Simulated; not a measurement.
**The complex S_H-Sr_Mg in MgH2 (Pbcn) at charge −1**

One charge state (−1) of a complex in MgH2 (Pbcn), run in a cell of 72 host atoms with 1 H and 1 Mg taken out and 1 S and 1 Sr put in.

Program: an electronic-structure code. Level of theory: plane-wave PAW DFT, PBEsol; relaxation and single points of a defect supercell at fixed charge in a uniform background. Results are calculated unless marked as measured.

### 1. The structure

The cell holds 72 atoms: 23 Mg, 1 Sr, 47 H and 1 S. Cell: a = 10.451 Å, b = 7.009 Å, c = 9.789 Å, α = 90.0°, β = 90.0°, γ = 98.6°. It derives from MgH2 (space group Pbcn). Nearest the centre at fractional (0.452, 0.768, 0.333): Sr11 at 0.95 Å, S35 at 0.96 Å, H17 at 2.16 Å, H32 at 2.23 Å, H65 at 2.27 Å, H25 at 2.29 Å, Mg8 at 2.62 Å, Mg2 at 2.69 Å. The cell carries charge −1.

Known beforehand: the electronic dielectric constant, (4.23, 4.33, 4.34), and the static one, (11.82, 11.40, 11.83), computed on the host (DFPT, PBEsol).

The cell's shortest repeat is 7.0 Å.

### 2. Relaxation, PBEsol

The atoms start from small random displacements. Forces are taken at one point at (¼, ¼, ¼). The cell holds 1 electron more than the neutral one, with a uniform background that keeps it neutral on the whole.

qm1.relax/input.yaml reads:

```yaml
crystal:
  lattice:
    - [8.95206302, 5.39366888, 0.0]
    - [-4.47603151, 5.39366888, 0.0]
    - [0.0, 0.0, 9.78929049]
  atoms:
    - { symbol: Mg, position: [0.11015604, 0.72031208, 0.375] }
    - { symbol: Mg, position: [0.44348938, 0.38697875, 0.375] }
    - { symbol: Mg, position: [0.77682271, 0.05364542, 0.375] }
    - { symbol: Mg, position: [0.22317729, 0.44635458, 0.125] }
    - { symbol: Mg, position: [0.55651062, 0.11302125, 0.125] }
    - { symbol: Mg, position: [0.88984396, 0.77968792, 0.125] }
    - { symbol: Mg, position: [0.22317729, 0.94635458, 0.125] }
    - { symbol: Mg, position: [0.55651062, 0.61302125, 0.125] }
    - { symbol: Mg, position: [0.88984396, 0.27968792, 0.125] }
    - { symbol: Mg, position: [0.11015604, 0.22031208, 0.375] }
    - { symbol: Sr, position: [0.44348938, 0.88697875, 0.375] }
    - { symbol: Mg, position: [0.77682271, 0.55364542, 0.375] }
    - { symbol: H, position: [0.20797435, 0.68595284, 0.21055013] }
    - { symbol: H, position: [0.54130768, 0.35261951, 0.21055013] }
    - { symbol: H, position: [0.87464102, 0.01928618, 0.21055013] }
    - { symbol: H, position: [0.27868955, 0.32738325, 0.28944987] }
    - { symbol: H, position: [0.61202289, 0.99404992, 0.28944987] }
    - { symbol: H, position: [0.94535622, 0.66071658, 0.28944987] }
    - { symbol: H, position: [0.12535898, 0.48071382, 0.46055013] }
    - { symbol: H, position: [0.45869232, 0.14738049, 0.46055013] }
    - { symbol: H, position: [0.79202565, 0.81404716, 0.46055013] }
    - { symbol: H, position: [0.05464378, 0.83928342, 0.03944987] }
    - { symbol: H, position: [0.38797711, 0.50595008, 0.03944987] }
    - { symbol: H, position: [0.72131045, 0.17261675, 0.03944987] }
    - { symbol: H, position: [0.27868955, 0.82738325, 0.46055013] }
    - { symbol: H, position: [0.61202289, 0.49404992, 0.46055013] }
    - { symbol: H, position: [0.94535622, 0.16071658, 0.46055013] }
    - { symbol: H, position: [0.20797435, 0.18595284, 0.03944987] }
    - { symbol: H, position: [0.54130768, 0.85261951, 0.03944987] }
    - { symbol: H, position: [0.87464102, 0.51928618, 0.03944987] }
    - { symbol: H, position: [0.05464378, 0.33928342, 0.21055013] }
    - { symbol: H, position: [0.38797711, 0.00595008, 0.21055013] }
    - { symbol: H, position: [0.72131045, 0.67261675, 0.21055013] }
    - { symbol: H, position: [0.12535898, 0.98071382, 0.28944987] }
    - { symbol: S, position: [0.45869232, 0.64738049, 0.28944987] }
    - { symbol: H, position: [0.79202565, 0.31404716, 0.28944987] }
    - { symbol: Mg, position: [0.11015604, 0.72031208, 0.875] }
    - { symbol: Mg, position: [0.44348938, 0.38697875, 0.875] }
    - { symbol: Mg, position: [0.77682271, 0.05364542, 0.875] }
    - { symbol: Mg, position: [0.22317729, 0.44635458, 0.625] }
    - { symbol: Mg, position: [0.55651062, 0.11302125, 0.625] }
    - { symbol: Mg, position: [0.88984396, 0.77968792, 0.625] }
    - { symbol: Mg, position: [0.22317729, 0.94635458, 0.625] }
    - { symbol: Mg, position: [0.55651062, 0.61302125, 0.625] }
    - { symbol: Mg, position: [0.88984396, 0.27968792, 0.625] }
    - { symbol: Mg, position: [0.11015604, 0.22031208, 0.875] }
    - { symbol: Mg, position: [0.44348938, 0.88697875, 0.875] }
    - { symbol: Mg, position: [0.77682271, 0.55364542, 0.875] }
    - { symbol: H, position: [0.20797435, 0.68595284, 0.71055013] }
    - { symbol: H, position: [0.54130768, 0.35261951, 0.71055013] }
    - { symbol: H, position: [0.87464102, 0.01928618, 0.71055013] }
    - { symbol: H, position: [0.27868955, 0.32738325, 0.78944987] }
    - { symbol: H, position: [0.61202289, 0.99404992, 0.78944987] }
    - { symbol: H, position: [0.94535622, 0.66071658, 0.78944987] }
    - { symbol: H, position: [0.12535898, 0.48071382, 0.96055013] }
    - { symbol: H, position: [0.45869232, 0.14738049, 0.96055013] }
    - { symbol: H, position: [0.79202565, 0.81404716, 0.96055013] }
    - { symbol: H, position: [0.05464378, 0.83928342, 0.53944987] }
    - { symbol: H, position: [0.38797711, 0.50595008, 0.53944987] }
    - { symbol: H, position: [0.72131045, 0.17261675, 0.53944987] }
    - { symbol: H, position: [0.27868955, 0.82738325, 0.96055013] }
    - { symbol: H, position: [0.61202289, 0.49404992, 0.96055013] }
    - { symbol: H, position: [0.94535622, 0.16071658, 0.96055013] }
    - { symbol: H, position: [0.20797435, 0.18595284, 0.53944987] }
    - { symbol: H, position: [0.54130768, 0.85261951, 0.53944987] }
    - { symbol: H, position: [0.87464102, 0.51928618, 0.53944987] }
    - { symbol: H, position: [0.05464378, 0.33928342, 0.71055013] }
    - { symbol: H, position: [0.38797711, 0.00595008, 0.71055013] }
    - { symbol: H, position: [0.72131045, 0.67261675, 0.71055013] }
    - { symbol: H, position: [0.12535898, 0.98071382, 0.78944987] }
    - { symbol: H, position: [0.45869232, 0.64738049, 0.78944987] }
    - { symbol: H, position: [0.79202565, 0.31404716, 0.78944987] }
  host:
    repeats: [1, 1, 2]
    atoms:
      - { symbol: Mg, position: [0.11015604, 0.72031208, 0.75] }
      - { symbol: Mg, position: [0.44348938, 0.38697875, 0.75] }
      # ... 34 more atoms of the perfect host
total_charge: -1
basis:
  ecutwfc: 420
  xc_grid: 2
hamiltonian:
  xc: pbesol
kpoints:
  mp_grid: { grid: [1, 1, 1], shift: [0.25, 0.25, 0.25] }
scf:
  occupations: { method: fixed }
  max_iter: 60
output:
  forces: true
  charged_corrections:
    epsilon: [4.23, 4.33, 4.34]
    static_epsilon: [11.82, 11.4, 11.83]
    defect_position: [0.452128, 0.768102, 0.332547]
relax:
  f_tol: 0.03
  max_steps: 80
  random_displacement: { seed: 8135 }
checkpoint:
  write: "../qm1.relax.run"
  compress: false
  write_wavefunctions: true
  write_every: 100000
```

On the command line:

```console
$ dft run input.yaml --threads 2 --pin off --max-ram 3768MiB --backend cpu --events-out ev --progress --plain --runs-dir out
```

Numbers of over 12 decimals in the logs are rounded to 6 here.

The log of the run:

```text
[... repeated set-up lines and file paths are left out, and long positions are rounded to six places ...]
Engine: dft, x86_64-unknown-linux-gnu
Pseudopotentials: kind: paw
Pseudopotential: Mg, paw, valence charge 10, recommended cutoff 420 eV (normal), Mg.paw
Pseudopotential: Sr, paw, valence charge 10, recommended cutoff 420 eV (normal), Sr.paw
Pseudopotential: H, paw, valence charge 1, recommended cutoff 420 eV (normal), H.paw
Pseudopotential: S, paw, valence charge 6, recommended cutoff 420 eV (normal), S.paw
Functional definition: PBEsol
  exchange = pbesol_x
  correlation = pbesol_c
Crystal: 72 atoms, lattice volume = 709.006 Å³
Basis set: ecut = 420 eV, 13899 PW (Γ), exchange–correlation on 144×96×144 points (8 copies of the dense FFT grid, shifted against one another)
Bands: 219, of which v1, the nominal top of the filled ones, is band 147 counted from 1 (146 counted from 0)
Symmetry: 1 space group operations
k-points: 1
Non-local potential: Mg, projectors of the file, l = 0: 3, l = 1: 2, l = 2: 1
Non-local potential: Sr, projectors of the file, l = 0: 3, l = 1: 2, l = 2: 2
Non-local potential: H, projectors of the file, l = 0: 2, l = 1: 1
Non-local potential: S, projectors of the file, l = 0: 2, l = 1: 2, l = 2: 2
PAW form: soft (Blöchl's): semilocal exchange-correlation on the pseudo side does not see the compensation charge
PAW frozen core: Mg, regenerated for the run's functional, and the local potential with it (the file was generated under x = pbe(κ = 0.804, μ = 0.219515), c = pbe(β = 0.066725))
PAW frozen core: Sr, regenerated for the run's functional, and the local potential with it (the file was generated under x = pbe(κ = 0.804, μ = 0.219515), c = pbe(β = 0.066725))
PAW frozen core: S, regenerated for the run's functional, and the local potential with it (the file was generated under x = pbe(κ = 0.804, μ = 0.219515), c = pbe(β = 0.066725))
PAW one-centre angular grid: Mg, 110 points (default); XC on 64 Gauss nodes
PAW one-centre angular grid: Sr, 110 points (default); XC on 64 Gauss nodes
PAW one-centre angular grid: H, 110 points (default); XC on 64 Gauss nodes
PAW one-centre angular grid: S, 110 points (default); XC on 64 Gauss nodes
Initial density: superposition of atomic densities (neutral atoms scaled as one to the charged cell's electrons: chi_scale 0, normalization atom), corrected by the library's trained network
Initial wavefunctions: pseudopotential atomic-orbital guess
Functional: x = pbesol(κ = 0.804, μ = 0.123457), c = pbesol(β = 0.046)
SCF iter   1: F=—  HF=-49087.182416 eV  |F-HF|=—  |Δ(HF+E_count)|=         —  Δρ=1.20e-2  dr2=7.98e-1  ethr=1.77e-3  ⟨swp⟩=6.0  Hψ=656  notcnv=0  defer=69
preconditioner: auto → Resta (q_TF=auto, 2.356 Å⁻¹)  ε∞=2.8  [insulator: Δε(μ)=2.444 eV  Ē_g=10.577 eV  n_scr=156 (ndim 8)  ℏωp=14.1 eV  f_vac=0.000  ε∞_Penn≈2.8]
SCF iter   2: F=—  HF=-49086.900405 eV  |F-HF|=—  |Δ(HF+E_count)|=   2.82e-1  Δρ=5.48e-3  dr2=1.74e-1  ethr=2.71e-4  ⟨swp⟩=2.0  Hψ=280  notcnv=0  defer=70
SCF iter   3: F=—  HF=-49086.845590 eV  |F-HF|=—  |Δ(HF+E_count)|=   5.48e-2  Δρ=9.43e-4  dr2=8.01e-3  ethr=5.92e-5  ⟨swp⟩=4.0  Hψ=284  notcnv=0  defer=70
SCF iter   4: F=—  HF=-49086.844538 eV  |F-HF|=—  |Δ(HF+E_count)|=   1.05e-3  Δρ=2.19e-4  dr2=4.43e-4  ethr=2.72e-6  ⟨swp⟩=2.0  Hψ=282  notcnv=0  defer=70
SCF iter   5: F=—  HF=-49086.844540 eV  |F-HF|=—  |Δ(HF+E_count)|=   1.94e-6  Δρ=7.33e-5  dr2=3.57e-5  ethr=1.51e-7  ⟨swp⟩=2.0  Hψ=278  notcnv=0  defer=70
SCF iter   6: F=-49086.844554 eV  HF=-49086.844554 eV  |F-HF|=2.13e-7  |Δ(HF+E_count)|=   1.44e-5  Δρ=1.48e-5  dr2=2.05e-6  ethr=7.65e-9  ⟨swp⟩=4.0  Hψ=572  notcnv=0
SCF 1 converged in 6 iterations: F = -49086.844554 eV  dr2 = 2.05e-6
  greatest PAW one-centre occupation: 1.000 electrons in one spin orbital (limit 2), on the Mg atom at site 7 (counted from 0), in its partial waves of l = 1
relax step   1: F+E_penalty+E_count = -49086.84455411 eV  Δ(F+E_penalty+E_count) = +0.000e0 eV  max|allowed force component| = 1.015e1 eV/Å  Δτ_max = 0.0000 Å  (6 SCF iters, dr2 threshold 2.25e-5 eV, accepted)
[... the SCF cycles and remarks between the steps are left out from here to the last step ...]
relax step   2: F+E_penalty+E_count = -49091.44842570 eV  Δ(F+E_penalty+E_count) = -4.604e0 eV  max|allowed force component| = 3.797e0 eV/Å  Δτ_max = 0.1950 Å  (5 SCF iters, dr2 threshold 1.00e-4 eV, accepted)
relax step   3: F+E_penalty+E_count = -49095.01507830 eV  Δ(F+E_penalty+E_count) = -3.567e0 eV  max|allowed force component| = 1.406e0 eV/Å  Δτ_max = 0.1949 Å  (5 SCF iters, dr2 threshold 1.00e-4 eV, accepted)
relax step   4: F+E_penalty+E_count = -49096.92871362 eV  Δ(F+E_penalty+E_count) = -1.914e0 eV  max|allowed force component| = 6.905e-1 eV/Å  Δτ_max = 0.1947 Å  (5 SCF iters, dr2 threshold 1.00e-4 eV, accepted)
relax step   5: F+E_penalty+E_count = -49097.64820988 eV  Δ(F+E_penalty+E_count) = -7.195e-1 eV  max|allowed force component| = 3.512e-1 eV/Å  Δτ_max = 0.1949 Å  (5 SCF iters, dr2 threshold 6.54e-5 eV, accepted)
relax step   6: F+E_penalty+E_count = -49098.01461810 eV  Δ(F+E_penalty+E_count) = -3.664e-1 eV  max|allowed force component| = 3.794e-1 eV/Å  Δτ_max = 0.2000 Å  (5 SCF iters, dr2 threshold 2.98e-5 eV, accepted)
relax step   7: F+E_penalty+E_count = -49098.24427746 eV  Δ(F+E_penalty+E_count) = -2.297e-1 eV  max|allowed force component| = 1.847e-1 eV/Å  Δτ_max = 0.1948 Å  (5 SCF iters, dr2 threshold 3.72e-5 eV, accepted)
relax step   8: F+E_penalty+E_count = -49098.35253209 eV  Δ(F+E_penalty+E_count) = -1.083e-1 eV  max|allowed force component| = 1.165e-1 eV/Å  Δτ_max = 0.2000 Å  (5 SCF iters, dr2 threshold 8.08e-6 eV, accepted)
relax step   9: F+E_penalty+E_count = -49098.38155428 eV  Δ(F+E_penalty+E_count) = -2.902e-2 eV  max|allowed force component| = 7.838e-2 eV/Å  Δτ_max = 0.1295 Å  (5 SCF iters, dr2 threshold 3.22e-6 eV, accepted)
relax step  10: F+E_penalty+E_count = -49098.38709366 eV  Δ(F+E_penalty+E_count) = -5.539e-3 eV  max|allowed force component| = 3.290e-2 eV/Å  Δτ_max = 0.0323 Å  (5 SCF iters, dr2 threshold 2.44e-6 eV, accepted)
SCF iter   1: F=—  HF=-49098.388019 eV  |F-HF|=—  |Δ(HF+E_count)|=         —  Δρ=5.63e-4  dr2=1.61e-3  ethr=4.94e-6  ⟨swp⟩=5.0  Hψ=333  notcnv=0  defer=70
SCF iter   2: F=—  HF=-49098.387722 eV  |F-HF|=—  |Δ(HF+E_count)|=   2.97e-4  Δρ=2.98e-4  dr2=4.69e-4  ethr=5.46e-7  ⟨swp⟩=1.0  Hψ=227  notcnv=0  defer=70
SCF iter   3: F=—  HF=-49098.387628 eV  |F-HF|=—  |Δ(HF+E_count)|=   9.42e-5  Δρ=2.01e-5  dr2=2.45e-6  ethr=1.60e-7  ⟨swp⟩=2.0  Hψ=229  notcnv=0  defer=68
SCF iter   4: F=—  HF=-49098.387748 eV  |F-HF|=—  |Δ(HF+E_count)|=   1.20e-4  Δρ=5.93e-6  dr2=2.32e-7  ethr=3.40e-11  ⟨swp⟩=5.0  Hψ=718  notcnv=0
SCF iter   5: F=-49098.387748 eV  HF=-49098.387748 eV  |F-HF|=1.82e-9  |Δ(HF+E_count)|=   6.12e-8  Δρ=1.14e-6  dr2=1.30e-8  ethr=3.40e-11  ⟨swp⟩=4.0  Hψ=572  notcnv=0
SCF 11 converged in 5 iterations: F = -49098.387748 eV  dr2 = 1.30e-8
relax step  11: F+E_penalty+E_count = -49098.38774791 eV  Δ(F+E_penalty+E_count) = -6.542e-4 eV  max|allowed force component| = 8.299e-3 eV/Å  Δτ_max = 0.0104 Å  (5 SCF iters, accepted)
NSCF: frozen V_eff on 1 k-points
the band table was solved once a step of the walk had ended and its energy, with any forces and stress, was formed, with the checks that follow a solve (1071 applications of the Hamiltonian). They found nothing against the state; [...]
SCF converged after 5 iterations
Free energy (F): -49098.387748 eV
Harris-Foulkes:  -49098.387748 eV  (|F-HF|=1.82e-9)
Internal energy: -49098.387748 eV  (E = F + TS)
E sigma→0 (E₀):  -49098.387748 eV
Fermi energy:    3.322157 eV
--- Per-component energies (eV) ---
  E_band       = -8524.263126
  E_kinetic    = 2773.311269
  E_local      = -39730.833299  (includes V_loc(G=0)·N_el)
  E_nonlocal   = 2503.009620
  E_hartree    = 14144.101928
  E_xc         = -1368.912587
  E_vxc        = -1680.464540  (∫ρ·V_xc dr)
  E_paw        = -9712.706793  (= ΣΔE_a)
  E_vpaw       = -677.432306  (= ΣTr[D̂ρ^β])
  E_aug_tail   = -0.057388  (compensation charges beyond the density's cutoff)
  E_ewald      = -17707.850626
  E_core_change = 1.550129  (= ΣΔE_core)
  E_smearing   = -0.000000  (= −TS)
  E_closure    = -0.000000  (closes the sum)
  E_deformation_potential = -11.046366  (in the stress; not in F)
  Σ components = -49098.387748   (vs F -49098.387748, Δ=0.00e0)
--- Forces (eV/Å), atoms counted from 1 ---
  atom   1  Mg     0.00212033     0.00224627     0.00228977
  atom   2  Mg     0.00199914    -0.00099427     0.00175069
  [... 5 atoms left out ...]
  atom   8  Mg     0.00041834     0.00256514    -0.00566300
  [... 2 atoms left out ...]
  atom  11  Sr    -0.00126552     0.00317275     0.00113145
  [... 1 atom left out ...]
  atom  13  H     -0.00643328    -0.00554083    -0.00167127
  [... 3 atoms left out ...]
  atom  17  H      0.00068089     0.00073415     0.00143179
  [... 7 atoms left out ...]
  atom  25  H     -0.00274696     0.00053845     0.00225786
  [... 6 atoms left out ...]
  atom  32  H      0.00307735    -0.00045182    -0.00269320
  [... 2 atoms left out ...]
  atom  35  S      0.00680838    -0.00615829     0.00829868
  [... 23 atoms left out ...]
  atom  59  H      0.00229571     0.00059572    -0.00036027
  [... 5 atoms left out ...]
  atom  65  H      0.00124604     0.00122282    -0.00002125
  [... 7 atoms left out ...]
  max |Σ_I F_I| component: 1.89e-5 eV/Å
--- Charged-cell corrections in eV (Makov–Payne, q = -1.000 e, ε = [11.820, 11.400, 11.830]) ---
  F (periodic)     = -49098.387748  (uncorrected; the corrections below are reported, never added to it)
  E_corr1          = +0.187454  (monopole, q²α_M/2ε̄L, of the cell on which ε is isotropic)
  F Makov-Payne    = -49098.200294  (F + E_corr1; no measured alignment; for a localised charge, not one spread in a band: unchecked)
  no potential alignment in this run, which stands beside a crystal: run the host's input off dft write-host-input, and read the two finished runs by dft place-levels (neither reads a slab, a wire or a sheet, whose cell leaves a vacuum)
--- Band table (eV) ---
  k-point 0: bands = ["-70.8222", "-70.7995", "-70.7564", "-70.7325", [... 211 left out ...] "13.3957", "13.4691", "13.5371", "13.6602"]
--- Relaxed structure (11 steps of the walk, 11 accepted, 0 SCFs on fresh bases) ---
  F+E_penalty+E_count = -49098.38774791 eV   max|allowed force component| = 8.299e-3 eV/Å
  atoms:
    - { symbol: Mg, position: [0.112267, 0.687914, 0.370813] }
    - { symbol: Mg, position: [0.453718, 0.433200, 0.384154] }
    [... 5 atoms left out ...]
    - { symbol: Mg, position: [0.556520, 0.616604, 0.109675] }
    [... 2 atoms left out ...]
    - { symbol: Sr, position: [0.391927, 0.993328, 0.396751] }
    [... 1 atom left out ...]
    - { symbol: H, position: [0.126185, 0.652902, 0.171671] }
    [... 3 atoms left out ...]
    - { symbol: H, position: [0.608256, 1.014814, 0.284785] }
    [... 7 atoms left out ...]
    - { symbol: H, position: [0.251785, 0.766379, 0.501849] }
    [... 6 atoms left out ...]
    - { symbol: H, position: [0.383893, 0.062115, 0.168318] }
    [... 2 atoms left out ...]
    - { symbol: S, position: [0.373318, 0.668448, 0.250825] }
    [... 23 atoms left out ...]
    - { symbol: H, position: [0.394177, 0.516346, 0.557001] }
    [... 5 atoms left out ...]
    - { symbol: H, position: [0.555296, 0.891393, 0.543899] }
    [... 7 atoms left out ...]
```

The job ended after 54 s (2 threads of Intel Xeon 6975P-C (Granite Rapids), shared host; peak memory 1.2 GiB; 91 s of CPU time).

Relaxation path:

```csv
step,energy less that of the first step (eV),largest force component (eV/Å)
1,0.0000,10.1457
2,-4.6039,3.7966
3,-8.1705,1.4058
4,-10.0842,0.6905
5,-10.8037,0.3512
6,-11.1701,0.3794
7,-11.3997,0.1847
8,-11.5080,0.1165
9,-11.5370,0.0784
10,-11.5425,0.0329
11,-11.5432,0.0083
```

The atoms that moved most (Å, from the sites as typed, ahead of the random displacement, the mean shift of all atoms taken out):

```csv
atom,dx,dy,dz,length
S35,-0.859,-0.359,-0.382,1.006
Sr11,-0.938,0.284,0.209,1.002
H13,-0.584,-0.631,-0.384,0.942
H20,0.031,0.775,0.276,0.823
H25,0.032,-0.486,0.401,0.631
H32,-0.288,0.269,-0.417,0.574
H16,0.412,-0.248,0.283,0.558
H34,0.438,0.058,0.147,0.465
```

The largest force component ends at 0.0083 eV/Å, within the tolerance of 0.03 eV/Å. The energy fell by 11.54 eV, counted from the randomly displaced start.

The atoms nearest to the centre after the run:

```csv
atom,distance (Å)
S35,1.278
Sr11,1.892
H17,2.242
Mg2,2.404
H65,2.431
H25,2.669
Mg8,2.725
H26,2.735
H32,2.789
```

(Continued in part 2 of 2.)

[Logs are printed without paths, hosts, clocks, repeated set-up lines and the standing remarks that a program may print on its own settings, such as how far it seeks lower states.]

[Hosts, paths, dates, database ids (printed as entryN), source tags and the programs' standing remarks are cut or masked in the printed files.]

[A defect's name tells the site on which it was built; relaxed atoms can leave that site.]

[For some hosts the program warned that the k-mesh of the response run may be too coarse for force constants and the static dielectric constant; such warnings are not shown here.]
